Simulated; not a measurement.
# Ti2FeS4 (Heideite): exchange against strain, a fit and a prediction

How does one exchange coupling of Ti2FeS4 (Heideite) follow strain? One row of the series is withheld as a test of the fit.

Main program and level: unnamed code; PBE with U = 4.5 eV on Fe d and U = 3 eV on Ti d; plane-wave spin-polarised DFT, collinear, default PAW files, exchange couplings from one run's states.

The database entry behind the starting cell has ideal inner coordinates that were not refined, so it need not match the best structure at ambient conditions.

In doubt: couplings from runs with rigid moments are approximate, which bears on exchange couplings and what follows from them.

## Step 1: The structure

Symmetry: C2/m, No. 12, monoclinic system. The conventional cell has a = 13.340 Å, b = 3.437 Å, c = 5.953 Å, α = 90.00°, β = 116.40°, γ = 90.00°. Nearest to Ti lie 6 S at 2.48 Å. Nearest to Fe lie 6 S at 2.48 to 2.49 Å. Nearest to S lie 3 Ti at 2.48 Å and 2 Fe at 2.48 Å. S has 3 Ti at 2.48 Å and 1 Fe at 2.49 Å nearest. Farther neighbours and most contacts between anions are not listed.

Structure file:

```cif
data_structure
_symmetry_space_group_name_H-M 'P 1'
_symmetry_Int_Tables_number 1
_cell_length_a 6.8876
_cell_length_b 6.8876
_cell_length_c 11.9060
_cell_angle_alpha 115.508
_cell_angle_beta 115.508
_cell_angle_gamma 28.896
_cell_volume 244.46
loop_
_atom_site_label
_atom_site_type_symbol
_atom_site_fract_x
_atom_site_fract_y
_atom_site_fract_z
_atom_site_occupancy
Ti1 Ti 0.25000 0.25000 0.12500 1
Ti2 Ti 0.25000 0.25000 0.62500 1
Ti3 Ti 0.75000 0.75000 0.37500 1
Ti4 Ti 0.75000 0.75000 0.87500 1
Fe5 Fe 0.00000 0.00000 0.00000 1
Fe6 Fe 0.00000 0.00000 0.50000 1
S7 S 0.37500 0.37500 0.02083 1
S8 S 0.37500 0.37500 0.52084 1
S9 S 0.62500 0.62500 0.47917 1
S10 S 0.62500 0.62500 0.97916 1
S11 S 0.87500 0.87500 0.27083 1
S12 S 0.87500 0.87500 0.77084 1
S13 S 0.12500 0.12500 0.22917 1
S14 S 0.12500 0.12500 0.72916 1
```

This is not the lowest state: the start «ferri ++−» had converged 8.8 meV an atom lower before its run was cut in a later stage, so the results are those of an excited state.

## Step 2: The reference run

Input file input.yaml:

```yaml
crystal:
  lattice:
    - [6.6697945058, -1.7185, 0.0]
    - [6.6697945058, 1.7185, 0.0]
    - [-5.294626389, 0.0, 10.6639470836]
  atoms:
    - { symbol: Ti, position: [0.25, 0.25, 0.125], spin: 0.8 }
    - { symbol: Ti, position: [0.25, 0.25, 0.625], spin: -0.8 }
    - { symbol: Ti, position: [0.75, 0.75, 0.375], spin: -0.8 }
    - { symbol: Ti, position: [0.75, 0.75, 0.875], spin: 0.8 }
    - { symbol: Fe, position: [0.0, 0.0, 0.0], spin: 3.5 }
    - { symbol: Fe, position: [0.0, 0.0, 0.5], spin: -3.5 }
    - { symbol: S, position: [0.375, 0.375, 0.020835] }
    - { symbol: S, position: [0.375, 0.375, 0.520835] }
    - { symbol: S, position: [0.625, 0.625, 0.479165] }
    - { symbol: S, position: [0.625, 0.625, 0.979165] }
    - { symbol: S, position: [0.875, 0.875, 0.270835] }
    - { symbol: S, position: [0.875, 0.875, 0.770835] }
    - { symbol: S, position: [0.125, 0.125, 0.229165] }
    - { symbol: S, position: [0.125, 0.125, 0.729165] }
magnetization:
  spin_polarized: true
kpoints:
  mp_grid: { grid: [10, 10, 3] }
  band_path:
    path:
      - [0.0, 0.0, 0.0]
      - [-0.2706875932, 0.2706875932, 0.0]
      - [-0.7293124068, -0.2706875932, 0.0]
      - [-0.5, -0.5, 0.0]
      - [0.0, 0.0, 0.0]
      - [-0.5, -0.5, 0.5]
      - [-0.7396199694, -0.2603800306, 0.5]
    npoints: 11
hamiltonian:
  xc: pbe
  hubbard:
    sites:
      - { species: Fe, l: d, u_eff: 4.5, starting_ns: occupation_matrices }
      - { species: Ti, l: d, u_eff: 3.0, starting_ns: occupation_matrices }
    projectors: ortho-atomic
scf:
  occupations: { method: fermi_dirac, width: 0.02 }
  lower_state_search: "off"
output:
  write_bands: true
  eigenstates:
    nscf_kmesh: { grid: [10, 10, 3] }
    top_band: c96
    exchange_couplings: { magnetic: [{ species: Ti }, { species: Fe }], moments: rigid }
checkpoint:
  read: ground.run
```

Run with:

```
> dft run input.yaml --threads 4 --pin off --max-ram 8192MiB --backend cpu --events-out ev --progress --plain --runs-dir out
```

Numbers of over 12 decimals in the logs are rounded to 6 here.

The program printed:

```text
[...]
k-point 1 ↑: bands = [... 60 lower, 8.6966, 8.8568, 9.1101, 9.1620, 11.0704, 11.1948, 11.2027, 11.3638, ... 16 higher]
  k-point 2 ↑: bands = [... 60 lower, 8.7773, 9.0839, 9.1871, 9.2373, 10.9853, 11.0867, 11.2052, 11.4493, ... 16 higher]
  k-point 85 ↓: bands = [... 60 lower, 8.7571, 8.9913, 9.2292, 9.2944, 11.0394, 11.1788, 11.4107, 11.4974, ... 16 higher]
Occupation matrices written to <dir>
[key lines of the parts left out:]
SCF converged after 18 iterations
Magnetization: 0.0000 μB (64.0000 up, 64.0000 down)
Free energy (F): -26177.263804 eV
Fermi energy:    10.161299 eV
```

Elapsed: 6.3 min, on 4 threads of Arm Neoverse V1, shared host; peak memory 5 GiB.

The state is antiferromagnetic, the couplings are taken by the formula for rigid moments, and E = −Σ J_ij e_i·e_j over ordered pairs of unit vectors. The series follows the Ti–Fe pairs at 2.99 Å that are the strongest in this run. The other runs scale the cell and the atoms with it by 1 + ε, without relaxing, and converge the same order anew.

## Step 3: The series

| strain ε (%) | J (meV) | mean-field temperature (K) | largest moment (μB) | cheapest rotation on the mesh | gap |
| --- | --- | --- | --- | --- | --- |
| -4 | -8.3 | 336 | 3.30 | negative | open |
| -2 | -4.814 | 204 | 3.39 | negative | open |
| -1 | -3.66 | 158 | 3.42 | negative | open |
| 0 | -2.747 | 120 | 3.45 | negative | open |
| +2 | ? | ? | ? | ? | ? |
| +4 | -0.6618 | 33.1 | 3.56 | negative | open |

The cheapest rotation is the lowest energy of a small turn of the moments; a negative one marks a state that is not the lowest by its couplings. Wanted: J at strain ε = +2 %.

## Step 4: The fit

J is a net of several terms, and no law is assured; as a first guess try a power of the distance, |J| ∝ d^(−n), a straight line of ln|J| against ln(1 + ε): ln|J| = a + b ln(1 + ε), with n = −b.

| x = ln(1 + ε) | y = ln\|J\| | x − x̄ | y − ȳ | fit |
| --- | --- | --- | --- | --- |
| -0.04082 | 2.116 | -0.0345 | 1.000 | 2.214 |
| -0.02020 | 1.572 | -0.0138 | 0.455 | 1.557 |
| -0.01005 | 1.297 | -0.00368 | 0.181 | 1.234 |
| 0 | 1.011 | 0.00637 | -0.106 | 0.9137 |
| 0.03922 | -0.4128 | 0.0456 | -1.53 | -0.3352 |

With x̄ = -0.006371 and ȳ = 1.117, least squares gives b = Σ(x − x̄)(y − ȳ)/Σ(x − x̄)² = -31.84 and a = ȳ − b x̄ = 0.9137. At x = 0.01980 the line gives y = 0.2831, so J = -1.33 meV.

## Step 5: Outcome

- J predicted by the fit: -1.33 meV
- J of the withheld run: -1.48 meV
- mean-field temperature of the withheld run: 67.8 K
- largest moment of the withheld run: 3.51 μB
- its cheapest rotation and gap: negative, open

What this shows: The fit predicts -1.33 meV, and the withheld run gave -1.48 meV: a miss of 10 %. The line holds the rows used within 11 % of J, so the simple law is only rough over this range. No exponent is read from so poor a fit. In 6 of the 6 runs the program gave no Tyablikov temperature (state not lowest). In every row the state is not the lowest by its own couplings, so another order may lie lower. At +2 and +4 another pair is stronger than the one followed. Where the cheapest rotation is negative the state is not the lowest by its own couplings, or nearly so, and the mean-field temperature can be that of another order; the fit is made on J alone.

**Limits.** Leaving out the upper third of the empty bands moves the rigid couplings by up to 8.1 % in these runs, a measure of how firm the rows are. Computed site moments are counted inside spheres whose size follows the cell. Couplings at rigid moments can miss size and sign. Atoms were strained with the cell and not relaxed. Temperatures are mean-field values for classical spins, which lie above the model's own transition. This is not the lowest state: the start «ferri ++−» had converged 8.8 meV an atom lower before its run was cut in a later stage, so the results are those of an excited state. The cell is a database entry; whether it is the phase that this substance takes at low temperature was not checked, so the results belong to this structure alone. The program's own search for lower states was off in the run that this rests on.

[Logs and program files are shortened in this print: banners, set-up blocks, solver, clock and traceback lines can be left out without a mark of their own.]

[Logs are printed without paths, hosts, clocks, repeated set-up lines and the standing remarks that a program may print on its own settings, such as how far it seeks lower states.]

[Hosts, paths, dates, database ids (printed as entryN), source tags and the programs' standing remarks are cut or masked in the printed files.]

[Where a cell is said to come from a database of computed structures, the database is the Materials Project.]
